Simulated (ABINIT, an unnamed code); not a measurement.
**Rb (Im-3m): phonons and their coupling to the electrons**

How strong is the electron-phonon coupling in Rb (Im-3m)?

Method: DFT PBE, scalar-relativistic, plane waves, PseudoDojo norm-conserving pseudopotentials, in ABINIT 10.8.3.

This is a report of a sequence of runs, with most program output left out.

The database entry behind the starting cell lists a temperature near 78 K, so it need not match the best structure at ambient conditions.

### Step 1. Set-up

It takes space group Im-3m (No. 229, cubic). The conventional cell has a = 5.605 Å, b = 5.605 Å, c = 5.605 Å, α = 90.00°, β = 90.00°, γ = 90.00°. Rb has 8 Rb at 4.85 Å nearest.

Coordinates:

```cif
data_structure
_symmetry_space_group_name_H-M 'Im-3m'
_symmetry_Int_Tables_number 229
_cell_length_a 5.6050
_cell_length_b 5.6050
_cell_length_c 5.6050
_cell_angle_alpha 90.000
_cell_angle_beta 90.000
_cell_angle_gamma 90.000
_cell_volume 176.09
loop_
_atom_site_label
_atom_site_type_symbol
_atom_site_symmetry_multiplicity
_atom_site_Wyckoff_symbol
_atom_site_fract_x
_atom_site_fract_y
_atom_site_fract_z
_atom_site_occupancy
Rb1 Rb 2 a 0.00000 0.00000 0.00000 1
```

### Step 2. A probe with smearing

A first run with smearing and empty bands tells whether the crystal has a gap, which decides between fixed occupations and smearing later on.

Input file probe.abi:

```
# ground state
tolvrs 1.0d-08
prtden 1
prtwf 1

# basis, mesh and filling
ecut 20.0
ngkpt 4 4 4
nshiftk 1
shiftk 0.0 0.0 0.0
istwfk *1
occopt 7
tsmear 0.005
nband 10
nstep 100
diemac 9.0
prtebands 0
prtgsr 0

# cell and atoms
acell 3*1.0 Angstrom
rprim 
    -2.8025 2.8025 2.8025
    2.8025 -2.8025 2.8025
    2.8025 2.8025 -2.8025
ntypat 1
znucl 37
natom 1
typat 1
xred 
    0.0 0.0 0.0
pp_dirpath "./pseudo"
pseudos "Rb.upf"
```

On the command line:

```console
$ OMP_NUM_THREADS=1 mpirun -n 8 abinit probe.abi > probe.log
```

The job ended after 4.3 s (8 MPI ranks of Arm Neoverse N1, shared host; 33 s of CPU time).

This step gave:

```
volume per atom   : 88.04 Å³
pressure          : -0.04719 GPa
gap on the k-mesh : 0 eV
```

No gap opens on this mesh, so smearing is kept; the printed pressure holds the stress of the finite basis too.

### Step 3. Relaxing the cell and atoms

The harmonic expansion needs vanishing forces, and a free crystal bears no stress, so cell and atoms are brought to rest. Stress is more sensitive to the basis than forces are: the last 3 Ha under the cutoff are smoothed with ecutsm, and the cutoff is raised above that of the later runs.

Input file relax.abi:

```
# relaxation
ionmov 2
optcell 2
dilatmx 1.08
ntime 40
tolmxf 1.0d-05
tolvrs 1.0d-14
prtwf 0
prtden 0
chksymtnons 0

# basis, mesh and filling
ecut 26.0
ecutsm 3.0
ngkpt 8 8 8
nshiftk 1
shiftk 0.0 0.0 0.0
istwfk *1
occopt 7
tsmear 0.01
nband 10
nstep 100
diemac 1000000.0
prtebands 0
prtgsr 0

# cell and atoms
acell 3*1.0 Angstrom
rprim 
    -2.8025 2.8025 2.8025
    2.8025 -2.8025 2.8025
    2.8025 2.8025 -2.8025
ntypat 1
znucl 37
natom 1
typat 1
xred 
    0.0 0.0 0.0
pp_dirpath "./pseudo"
pseudos "Rb.upf"
```

On the command line:

```console
$ OMP_NUM_THREADS=1 mpirun -n 16 abinit relax.abi > relax.log
```

Elapsed: 29 s, on 16 MPI ranks.

The steps of the relaxation:

| step | energy less that of the first step (eV) | largest force (eV/Å) | volume (Å³) |
| --- | --- | --- | --- |
| 1 | 0.0000 | 0.0000 | 88.04 |
| 2 | 0.0000 | 0.0000 | 88.07 |
| 3 | -0.0012 | 0.0000 | 91.34 |
| 4 | -0.0012 | 0.0000 | 91.46 |

| conventional cell, symmetrised | before | after | change |
| --- | --- | --- | --- |
| a (Å) | 5.605 | 5.677 | +1.3 % |
| b (Å) | 5.605 | 5.677 | +1.3 % |
| c (Å) | 5.605 | 5.677 | +1.3 % |
| volume (Å³/atom) | 88.04 | 91.46 | +3.9 % |

The relaxed structure:

```cif
data_structure
_symmetry_space_group_name_H-M 'P 1'
_symmetry_Int_Tables_number 1
_cell_length_a 4.9161
_cell_length_b 4.9161
_cell_length_c 4.9161
_cell_angle_alpha 109.471
_cell_angle_beta 109.471
_cell_angle_gamma 109.471
_cell_volume 91.46
loop_
_atom_site_label
_atom_site_type_symbol
_atom_site_fract_x
_atom_site_fract_y
_atom_site_fract_z
_atom_site_occupancy
Rb1 Rb 0.00000 0.00000 0.00000 1
```

Read from the output:

- volume per atom: 91.46 Å³
- pressure: 1.54e-4 GPa

The volume changes by +3.9 % in this run and stands +3.9 % from the first cell.

### Step 4. Ground state

First-order wavefunctions inherit every error of the ground state, hence the very tight tolvrs. Smearing stays on, as the first look found no gap above 0.3 eV.

Input file gs.abi:

```
# ground state
tolvrs 1.0d-16
prtden 1
prtwf 1

# basis, mesh and filling
ecut 20.0
ngkpt 12 12 12
nshiftk 1
shiftk 0.0 0.0 0.0
istwfk *1
occopt 7
tsmear 0.01
nband 10
nstep 100
diemac 1000000.0
prtebands 0
prtgsr 0

# cell and atoms
acell 3*1.0 Angstrom
rprim 
    -2.838323223 2.838323223 2.838323223
    2.838323223 -2.838323223 2.838323223
    2.838323223 2.838323223 -2.838323223
ntypat 1
znucl 37
natom 1
typat 1
xred 
    0.0 0.0 0.0
pp_dirpath "./pseudo"
pseudos "Rb.upf"
```

On the command line:

```console
$ OMP_NUM_THREADS=1 mpirun -n 16 abinit gs.abi > gs.log
```

Elapsed: 13 s, on 16 MPI ranks.

Read from the output:

| Quantity | Value |
| --- | --- |
| pressure | -0.2319 GPa |

The cell stands at -0.23 GPa: the relaxation ran with a smoothed and higher cutoff and on another k mesh.

### Step 5. Linear response at Γ

At q = 0 one unit cell holds all displacements. The response is solved for single atoms along the cell's directions, and symmetry skips those that follow from others. The crystal is treated as a metal, which screens a static field, so no field response is asked.

Input file dfpt_gamma.abi:

```

# common to the responses
getwfk_filepath "gso_WFK"
kptopt 2
nqpt 1
qpt 0.0 0.0 0.0
asr 0
chneut 0

# displacements
rfphon 1
rfatpol 1 1
rfdir 1 1 1
tolvrs 1.0d-10
prtwf 0
prtpot 1

# basis, mesh and filling
ecut 20.0
ngkpt 12 12 12
nshiftk 1
shiftk 0.0 0.0 0.0
istwfk *1
occopt 7
tsmear 0.01
nband 10
nstep 100
diemac 1000000.0
prtebands 0
prtgsr 0

# cell and atoms
acell 3*1.0 Angstrom
rprim 
    -2.838323223 2.838323223 2.838323223
    2.838323223 -2.838323223 2.838323223
    2.838323223 2.838323223 -2.838323223
ntypat 1
znucl 37
natom 1
typat 1
xred 
    0.0 0.0 0.0
pp_dirpath "./pseudo"
pseudos "Rb.upf"
```

On the command line:

```console
$ OMP_NUM_THREADS=1 mpirun -n 16 abinit dfpt_gamma.abi > dfpt_gamma.log
```

Run time: 24 s. Hardware: 16 MPI ranks; 5.9 min of CPU time.

With one atom there are acoustic modes alone, which should vanish; they come out at 0.97 cm⁻¹ in size, the error that the sum rule removes later.

### Step 6. Linear response on the mesh

Linear response treats each wavevector of the 6×6×6 mesh in the unit cell; the first-order potentials are kept for the electron-phonon matrix elements.

Input file dfpt_q.abi:

```
ndtset 15

# wavevectors
qpt1 0.1666666667 0.0 0.0
qpt2 0.3333333333 0.0 0.0
qpt3 0.5 0.0 0.0
qpt4 0.1666666667 0.1666666667 0.0
qpt5 0.3333333333 0.1666666667 0.0
qpt6 0.3333333333 0.3333333333 0.0
qpt7 0.1666666667 0.1666666667 0.1666666667
qpt8 0.3333333333 0.1666666667 0.1666666667
qpt9 -0.1666666667 0.1666666667 0.1666666667
qpt10 -0.3333333333 0.3333333333 0.1666666667
qpt11 0.5 0.5 0.1666666667
qpt12 -0.3333333333 0.5 0.1666666667
qpt13 -0.3333333333 0.3333333333 0.3333333333
qpt14 0.5 0.5 0.3333333333
qpt15 0.5 0.5 0.5

# displacements
getwfk_filepath "gso_WFK"
getwfq_filepath "gso_WFK"
kptopt 3
nqpt 1
rfphon 1
rfatpol 1 1
rfdir 1 1 1
tolvrs 1.0d-10
prtwf 0
prtpot 1

# basis, mesh and filling
ecut 20.0
ngkpt 12 12 12
nshiftk 1
shiftk 0.0 0.0 0.0
istwfk *1
occopt 7
tsmear 0.01
nband 10
nstep 100
diemac 1000000.0
prtebands 0
prtgsr 0

# cell and atoms
acell 3*1.0 Angstrom
rprim 
    -2.838323223 2.838323223 2.838323223
    2.838323223 -2.838323223 2.838323223
    2.838323223 2.838323223 -2.838323223
ntypat 1
znucl 37
natom 1
typat 1
xred 
    0.0 0.0 0.0
pp_dirpath "./pseudo"
pseudos "Rb.upf"
```

On the command line:

```console
$ OMP_NUM_THREADS=1 mpirun -n 16 abinit dfpt_q.abi > dfpt_q.log
```

It took 1.6 h on 16 MPI ranks.

This step gave:

| Item | Value |
| --- | --- |
| lowest mode on the q mesh (acoustic ones at the zone centre apart) | 4.93 cm⁻¹ |

Frequencies (cm⁻¹) before the sum rule at the irreducible wavevectors but Γ, which is solved apart; negative means imaginary. Frequencies by wavevector:

| q (fractions) | star | mode 1 | mode 2 | mode 3 |
| --- | --- | --- | --- | --- |
| 0.1667 0 0 | 12 | 4.93 | 14.91 | 23.32 |
| 0.3333 0 0 | 12 | 8.14 | 25.89 | 40.87 |
| 0.5 0 0 | 6 | 9.24 | 29.96 | 47.26 |
| 0.1667 0.1667 0 | 24 | 13.72 | 22.65 | 36.3 |
| 0.3333 0.1667 0 | 48 | 16.41 | 31.89 | 44.6 |
| 0.3333 0.3333 0 | 8 | 19.93 | 40.89 | 40.89 |
| 0.1667 0.1667 0.1667 | 8 | 25.09 | 25.09 | 42.57 |
| 0.3333 0.1667 0.1667 | 12 | 26.17 | 34.12 | 41.9 |
| -0.1667 0.1667 0.1667 | 6 | 21.22 | 21.22 | 24.78 |
| -0.3333 0.3333 0.1667 | 24 | 22.4 | 30.3 | 40.09 |
| 0.5 0.5 0.1667 | 12 | 22.24 | 33.98 | 46.4 |
| -0.3333 0.5 0.1667 | 24 | 26.28 | 38.85 | 43.93 |
| -0.3333 0.3333 0.3333 | 6 | 37.75 | 37.75 | 39.07 |
| 0.5 0.5 0.3333 | 12 | 37.67 | 41 | 44.84 |
| 0.5 0.5 0.5 | 1 | 44.14 | 44.14 | 44.14 |

### Step 7. Interpolated phonon bands

anaddb transforms the dynamical matrices to force constants and back along the path; points of the mesh come back as solved, but for the sum rule and, in polar crystals, the LO-TO term at Γ; the rest is interpolation.

Input file anaddb.abi:

```
ddb_filepath "all_DDB"
output_file "anaddb.abo"
outdata_prefix "anaddb"
ifcflag 1
ngqpt 6 6 6
nqshft 1
q1shft 0.0 0.0 0.0
asr 1
chneut 0
dipdip 0
dipquad 0
quadquad 0
enunit 0
eivec 0
nph1l 62
qph1l 
    0.0 0.0 0.0 1.0
    0.05 -0.05 0.05 1.0
    0.1 -0.1 0.1 1.0
    0.15 -0.15 0.15 1.0
    0.2 -0.2 0.2 1.0
    0.25 -0.25 0.25 1.0
    0.3 -0.3 0.3 1.0
    0.35 -0.35 0.35 1.0
    0.4 -0.4 0.4 1.0
    0.45 -0.45 0.45 1.0
    0.5 -0.5 0.5 1.0
    0.45 -0.45 0.5 1.0
    0.4 -0.4 0.5 1.0
    0.35 -0.35 0.5 1.0
    0.3 -0.3 0.5 1.0
    0.25 -0.25 0.5 1.0
    0.2 -0.2 0.5 1.0
    0.15 -0.15 0.5 1.0
    0.1 -0.1 0.5 1.0
    0.05 -0.05 0.5 1.0
    0.0 0.0 0.5 1.0
    0.0 0.0 0.45 1.0
    0.0 0.0 0.4 1.0
    0.0 0.0 0.35 1.0
    0.0 0.0 0.3 1.0
    0.0 0.0 0.25 1.0
    0.0 0.0 0.2 1.0
    0.0 0.0 0.15 1.0
    0.0 0.0 0.1 1.0
    0.0 0.0 0.05 1.0
    0.0 0.0 0.0 1.0
    0.025 0.025 0.025 1.0
    0.05 0.05 0.05 1.0
    0.075 0.075 0.075 1.0
    0.1 0.1 0.1 1.0
    0.125 0.125 0.125 1.0
    0.15 0.15 0.15 1.0
    0.175 0.175 0.175 1.0
    0.2 0.2 0.2 1.0
    0.225 0.225 0.225 1.0
    0.25 0.25 0.25 1.0
    0.275 0.175 0.275 1.0
    0.3 0.1 0.3 1.0
    0.325 0.025 0.325 1.0
    0.35 -0.05 0.35 1.0
    0.375 -0.125 0.375 1.0
    0.4 -0.2 0.4 1.0
    0.425 -0.275 0.425 1.0
    0.45 -0.35 0.45 1.0
    0.475 -0.425 0.475 1.0
    0.5 -0.5 0.5 1.0
    0.25 0.25 0.25 1.0
    0.225 0.225 0.275 1.0
    0.2 0.2 0.3 1.0
    0.175 0.175 0.325 1.0
    0.15 0.15 0.35 1.0
    0.125 0.125 0.375 1.0
    0.1 0.1 0.4 1.0
    0.075 0.075 0.425 1.0
    0.05 0.05 0.45 1.0
    0.025 0.025 0.475 1.0
    0.0 0.0 0.5 1.0
```

Input file mrgddb.in:

```
all_DDB
merged
16
dfpt_gammao_DDB
dfpt_qo_DS1_DDB
dfpt_qo_DS2_DDB
dfpt_qo_DS3_DDB
dfpt_qo_DS4_DDB
dfpt_qo_DS5_DDB
dfpt_qo_DS6_DDB
dfpt_qo_DS7_DDB
dfpt_qo_DS8_DDB
dfpt_qo_DS9_DDB
dfpt_qo_DS10_DDB
dfpt_qo_DS11_DDB
dfpt_qo_DS12_DDB
dfpt_qo_DS13_DDB
dfpt_qo_DS14_DDB
dfpt_qo_DS15_DDB
```

On the command line:

```console
$ mrgddb < mrgddb.in > mrgddb.log
$ OMP_NUM_THREADS=1 anaddb anaddb.abi > anaddb.log
```

Run time: 0.63 s. Hardware: 1 thread.

This step gave:

- lowest frequency on the path: 0 cm⁻¹

Anaddb. The phonon branches at the labelled points (cm⁻¹):

| point | branch 1 | branch 2 | branch 3 |
| --- | --- | --- | --- |
| Γ | 0 | 0 | 0 |
| halfway | 30 | 30 | 33 |
| H | 44 | 44 | 44 |
| halfway | 31 | 38 | 46 |
| N | 9 | 30 | 47 |
| halfway | 7 | 21 | 33 |
| Γ | 0 | 0 | 0 |
| halfway | 19 | 19 | 38 |
| P | 35 | 35 | 35 |
| halfway | 24 | 42 | 42 |
| H | 44 | 44 | 44 |
| jump to P | 35 | 35 | 35 |
| halfway | 21 | 33 | 44 |
| N | 9 | 30 | 47 |

All branches are real along the path.

### Step 8. Sums over the zone

Sums over the zone need many more wavevectors than were solved, so the interpolation is sampled on a dense mesh.

Input file anaddb.abi:

```
ddb_filepath "all_DDB"
output_file "anaddb.abo"
outdata_prefix "anaddb"
ifcflag 1
ngqpt 6 6 6
nqshft 1
q1shft 0.0 0.0 0.0
asr 1
chneut 0
dipdip 0
dipquad 0
quadquad 0
prtdos 2
ng2qpt 11 11 11
dosdeltae 4.5563e-06
ntemper 11
temperinc 100.0
tempermin 0.0
```

On the command line:

```console
$ OMP_NUM_THREADS=1 anaddb anaddb.abi > anaddb.log
```

It took 0.63 s on 1 thread.

This step gave:

| Item | Value |
| --- | --- |
| share of modes beyond 3i cm⁻¹ on the dense interpolated mesh | 0 |
| zero-point energy per atom | 5.68 meV |
| heat capacity at 300 K | 24.89 J/(mol atoms K) |
| vibrational entropy at 300 K | 74.92 J/(mol atoms K) |

Tetrahedra. Phonon density of states against wavenumber; read off at these points:

| wavenumber (cm⁻¹) | phonon density of states (1/cm⁻¹/cell) |
| --- | --- |
| -30.0 | 0 |
| -27.0 | 0 |
| -24.0 | 0 |
| -21.0 | 0 |
| -18.0 | 0 |
| -16.0 | 0 |
| -13.0 | 0 |
| -10.0 | 0 |
| -7.0 | 0 |
| -4.0 | 0 |
| -1.0 | 0 |
| 2.0 | 8.8e-4 |
| 5.0 | 0.00334 |
| 8.0 | 0.0118 |
| 10.0 | 0.0287 |
| 13.0 | 0.0552 |
| 16.0 | 0.0635 |
| 19.0 | 0.0796 |
| 20.0 | 0.0837 |
| 22.0 | 0.0621 |
| 25.0 | 0.0607 |
| 28.0 | 0.0688 |
| 31.0 | 0.0926 |
| 33.0 | 0.0966 |
| 34.0 | 0.0893 |
| 37.0 | 0.0767 |
| 39.0 | 0.0684 |
| 42.0 | 0.105 |
| 44.0 | 0.258 |
| 45.0 | 0.117 |
| 48.0 | 0 |
| 51.0 | 0 |
| 54.0 | 0 |
| 57.0 | 0 |
| 60.0 | 0 |
| 63.0 | 0 |
| 65.0 | 0 |
| 68.0 | 0 |
| 71.0 | 0 |
| 74.0 | 0 |
| 77.0 | 0 |

Harmonic thermodynamic functions per atom, summed over the density of states scaled to three modes an atom; melting is ignored. Thermodynamic functions:

| T (K) | F_vib (meV/atom) | S (J/mol-atom/K) | C_V (J/mol-atom/K) |
| --- | --- | --- | --- |
| 0 | 5.68 | 0 | 0 |
| 50 | -2.26 | 31.08 | 23.23 |
| 100 | -23.13 | 47.71 | 24.5 |
| 200 | -82.45 | 64.83 | 24.83 |
| 300 | -155.2 | 74.92 | 24.89 |
| 400 | -236.8 | 82.08 | 24.91 |
| 500 | -324.8 | 87.64 | 24.93 |
| 600 | -418.1 | 92.19 | 24.93 |
| 700 | -515.7 | 96.03 | 24.93 |
| 800 | -617 | 99.36 | 24.94 |
| 900 | -721.5 | 102.3 | 24.94 |
| 1000 | -828.9 | 104.9 | 24.94 |

At 300 K the heat capacity has reached 100 % of the Dulong-Petit value.

### Step 9. Levels on a dense mesh

The coupling is a sum over pairs of states at the Fermi level and needs a much denser mesh than the density does.

Input file nscf.abi:

```
# bands on a dense mesh
iscf -2
getden_filepath "gso_DEN"
tolwfr 1.0d-16
nbdbuf 2
prtwf 1

# basis, mesh and filling
ecut 20.0
ngkpt 24 24 24
nshiftk 1
shiftk 0.0 0.0 0.0
istwfk *1
occopt 7
tsmear 0.01
nband 10
nstep 100
diemac 1000000.0
prtebands 0
prtgsr 0

# cell and atoms
acell 3*1.0 Angstrom
rprim 
    -2.838323223 2.838323223 2.838323223
    2.838323223 -2.838323223 2.838323223
    2.838323223 2.838323223 -2.838323223
ntypat 1
znucl 37
natom 1
typat 1
xred 
    0.0 0.0 0.0
pp_dirpath "./pseudo"
pseudos "Rb.upf"
```

On the command line:

```console
$ OMP_NUM_THREADS=1 mpirun -n 16 abinit nscf.abi > nscf.log
```

It took 31 s on 16 MPI ranks; 8.3 min of CPU time.

### Step 10. Coupling on the Fermi surface

The double-delta sum over the Fermi surface is done by tetrahedra, which need no width.

Input file eph.abi:

```
# electron-phonon driver
optdriver 7
eph_task 1
getwfk_filepath "nscfo_WFK"
getddb_filepath "all_DDB"
getdvdb_filepath "all_DVDB"
ddb_ngqpt 6 6 6
eph_intmeth 2
eph_fsewin 0.15
symdynmat 0
dipdip 0
dipquad 0
quadquad 0
ph_ngqpt 18 18 18
ph_nqshift 1
ph_qshift 0.0 0.0 0.0
ph_intmeth 1
ph_smear 3.0 meV
ph_ndivsm 8
ph_nqpath 6
ph_qpath 
    0.0 0.0 0.0
    0.5 -0.5 0.5
    0.0 0.0 0.5
    0.0 0.0 0.0
    0.25 0.25 0.25
    0.5 -0.5 0.5
prtphdos 0

# basis, mesh and filling
ecut 20.0
ngkpt 24 24 24
nshiftk 1
shiftk 0.0 0.0 0.0
istwfk *1
occopt 7
tsmear 0.01
nband 10
nstep 100
diemac 1000000.0
prtebands 0
prtgsr 0

# cell and atoms
acell 3*1.0 Angstrom
rprim 
    -2.838323223 2.838323223 2.838323223
    2.838323223 -2.838323223 2.838323223
    2.838323223 2.838323223 -2.838323223
ntypat 1
znucl 37
natom 1
typat 1
xred 
    0.0 0.0 0.0
pp_dirpath "./pseudo"
pseudos "Rb.upf"
```

On the command line:

```console
$ mrgdv merge all_DVDB dfpt_gammao_POT1 dfpt_qo_DS10_POT1 dfpt_qo_DS10_POT3 dfpt_qo_DS11_POT1 dfpt_qo_DS11_POT3 dfpt_qo_DS12_POT1 dfpt_qo_DS12_POT2 dfpt_qo_DS12_POT3 dfpt_qo_DS13_POT1 dfpt_qo_DS14_POT1 dfpt_qo_DS14_POT3 dfpt_qo_DS15_POT1 dfpt_qo_DS1_POT1 dfpt_qo_DS1_POT2 dfpt_qo_DS2_POT1 dfpt_qo_DS2_POT2 dfpt_qo_DS3_POT1 dfpt_qo_DS3_POT2 dfpt_qo_DS4_POT1 dfpt_qo_DS4_POT3 dfpt_qo_DS5_POT1 dfpt_qo_DS5_POT2 dfpt_qo_DS5_POT3 dfpt_qo_DS6_POT1 dfpt_qo_DS6_POT3 dfpt_qo_DS7_POT1 dfpt_qo_DS8_POT1 dfpt_qo_DS8_POT2 dfpt_qo_DS9_POT1
$ OMP_NUM_THREADS=1 mpirun -n 16 abinit eph.abi > eph.log
```

It took 1.8 min on 16 MPI ranks; 29 min of CPU time.

Numbers from this step:

| Quantity | Value |
| --- | --- |
| electron-phonon coupling constant | 0.1862 |
| density of states at the Fermi level | 0.9112 states/eV/cell |
| logarithmic mean frequency weighted by the coupling | 36.8 K |

Couplings of single modes at the solved wavevectors; frequencies and widths converted from Hartree. Mode couplings, the first 40 of 45 rows:

| q (fractions) | mode | frequency (cm⁻¹) | lambda | linewidth (GHz) |
| --- | --- | --- | --- | --- |
| 0.1667 0 0 | 1 | 4.8 | -2.00e-4 | 0 |
| 0.1667 0 0 | 2 | 14.9 | -1.00e-4 | 0 |
| 0.1667 0 0 | 3 | 23.3 | 0.2085 | 1.2 |
| 0.3333 0 0 | 1 | 8.1 | 0 | 0 |
| 0.3333 0 0 | 2 | 25.9 | 0 | 0 |
| 0.3333 0 0 | 3 | 40.9 | 0.1019 | 1.81 |
| 0.5 0 0 | 1 | 9.2 | 0.5495 | 0.49 |
| 0.5 0 0 | 2 | 29.9 | 0.0674 | 0.64 |
| 0.5 0 0 | 3 | 47.3 | 0.0824 | 1.96 |
| 0.1667 0.1667 0 | 1 | 13.7 | 0.1578 | 0.31 |
| 0.1667 0.1667 0 | 2 | 22.6 | 0.034 | 0.19 |
| 0.1667 0.1667 0 | 3 | 36.3 | 0.1005 | 1.41 |
| 0.3333 0.1667 0 | 1 | 16.4 | 0.0884 | 0.25 |
| 0.3333 0.1667 0 | 2 | 31.9 | 0.0257 | 0.28 |
| 0.3333 0.1667 0 | 3 | 44.6 | 0.0731 | 1.55 |
| 0.3333 0.3333 0 | 1 | 19.9 | 0.0487 | 0.21 |
| 0.3333 0.3333 0 | 2 | 40.9 | 0.0489 | 0.87 |
| 0.3333 0.3333 0 | 3 | 40.9 | 0.0491 | 0.87 |
| 0.1667 0.1667 0.1667 | 1 | 25.1 | 0.0411 | 0.27 |
| 0.1667 0.1667 0.1667 | 2 | 25.1 | 0.0419 | 0.28 |
| 0.1667 0.1667 0.1667 | 3 | 42.6 | 0.0727 | 1.4 |
| 0.3333 0.1667 0.1667 | 1 | 26.2 | 0.0492 | 0.36 |
| 0.3333 0.1667 0.1667 | 2 | 34.1 | 0.0409 | 0.51 |
| 0.3333 0.1667 0.1667 | 3 | 41.9 | 0.0652 | 1.22 |
| -0.1667 0.1667 0.1667 | 1 | 21.2 | 0.0604 | 0.29 |
| -0.1667 0.1667 0.1667 | 2 | 21.2 | 0.0604 | 0.29 |
| -0.1667 0.1667 0.1667 | 3 | 24.8 | 0.1929 | 1.26 |
| -0.3333 0.3333 0.1667 | 1 | 22.4 | 0.0502 | 0.27 |
| -0.3333 0.3333 0.1667 | 2 | 30.3 | 0.0265 | 0.26 |
| -0.3333 0.3333 0.1667 | 3 | 40.1 | 0.0763 | 1.3 |
| 0.5 0.5 0.1667 | 1 | 22.2 | 0.0371 | 0.19 |
| 0.5 0.5 0.1667 | 2 | 34 | 0.0202 | 0.25 |
| 0.5 0.5 0.1667 | 3 | 46.4 | 0.0629 | 1.44 |
| -0.3333 0.5 0.1667 | 1 | 26.3 | 0.0574 | 0.42 |
| -0.3333 0.5 0.1667 | 2 | 38.8 | 0.0306 | 0.49 |
| -0.3333 0.5 0.1667 | 3 | 43.9 | 0.0516 | 1.06 |
| -0.3333 0.3333 0.3333 | 1 | 37.7 | 0.0185 | 0.28 |
| -0.3333 0.3333 0.3333 | 2 | 37.7 | 0.0185 | 0.28 |
| -0.3333 0.3333 0.3333 | 3 | 39.1 | 0.0655 | 1.06 |
| 0.5 0.5 0.3333 | 1 | 37.7 | 0.0323 | 0.49 |

ω_log is not in the output file: it is worked out here from the mode couplings with the weights of the stars. The run also writes an interpolated α²F; it is smeared by 3 meV, which distorts soft spectra, and is not used here.

λ sums to 0.19 on the q mesh, where the acoustic modes at Γ count as zero; the strongest single coupling, 0.55, is that of mode 1 at q = (0.5 0 0) (the Gaussian sums give totals of 0.19 and 0.19).

(Part 1 of 2 ends here.)

[Host names and launcher messages were left out of these logs when they were recorded.]

[Logs are printed without paths, hosts, clocks, repeated set-up lines and the standing remarks that a program may print on its own settings, such as how far it seeks lower states.]

[Hosts, paths, dates, database ids (printed as entryN), source tags and the programs' standing remarks are cut or masked in the printed files.]
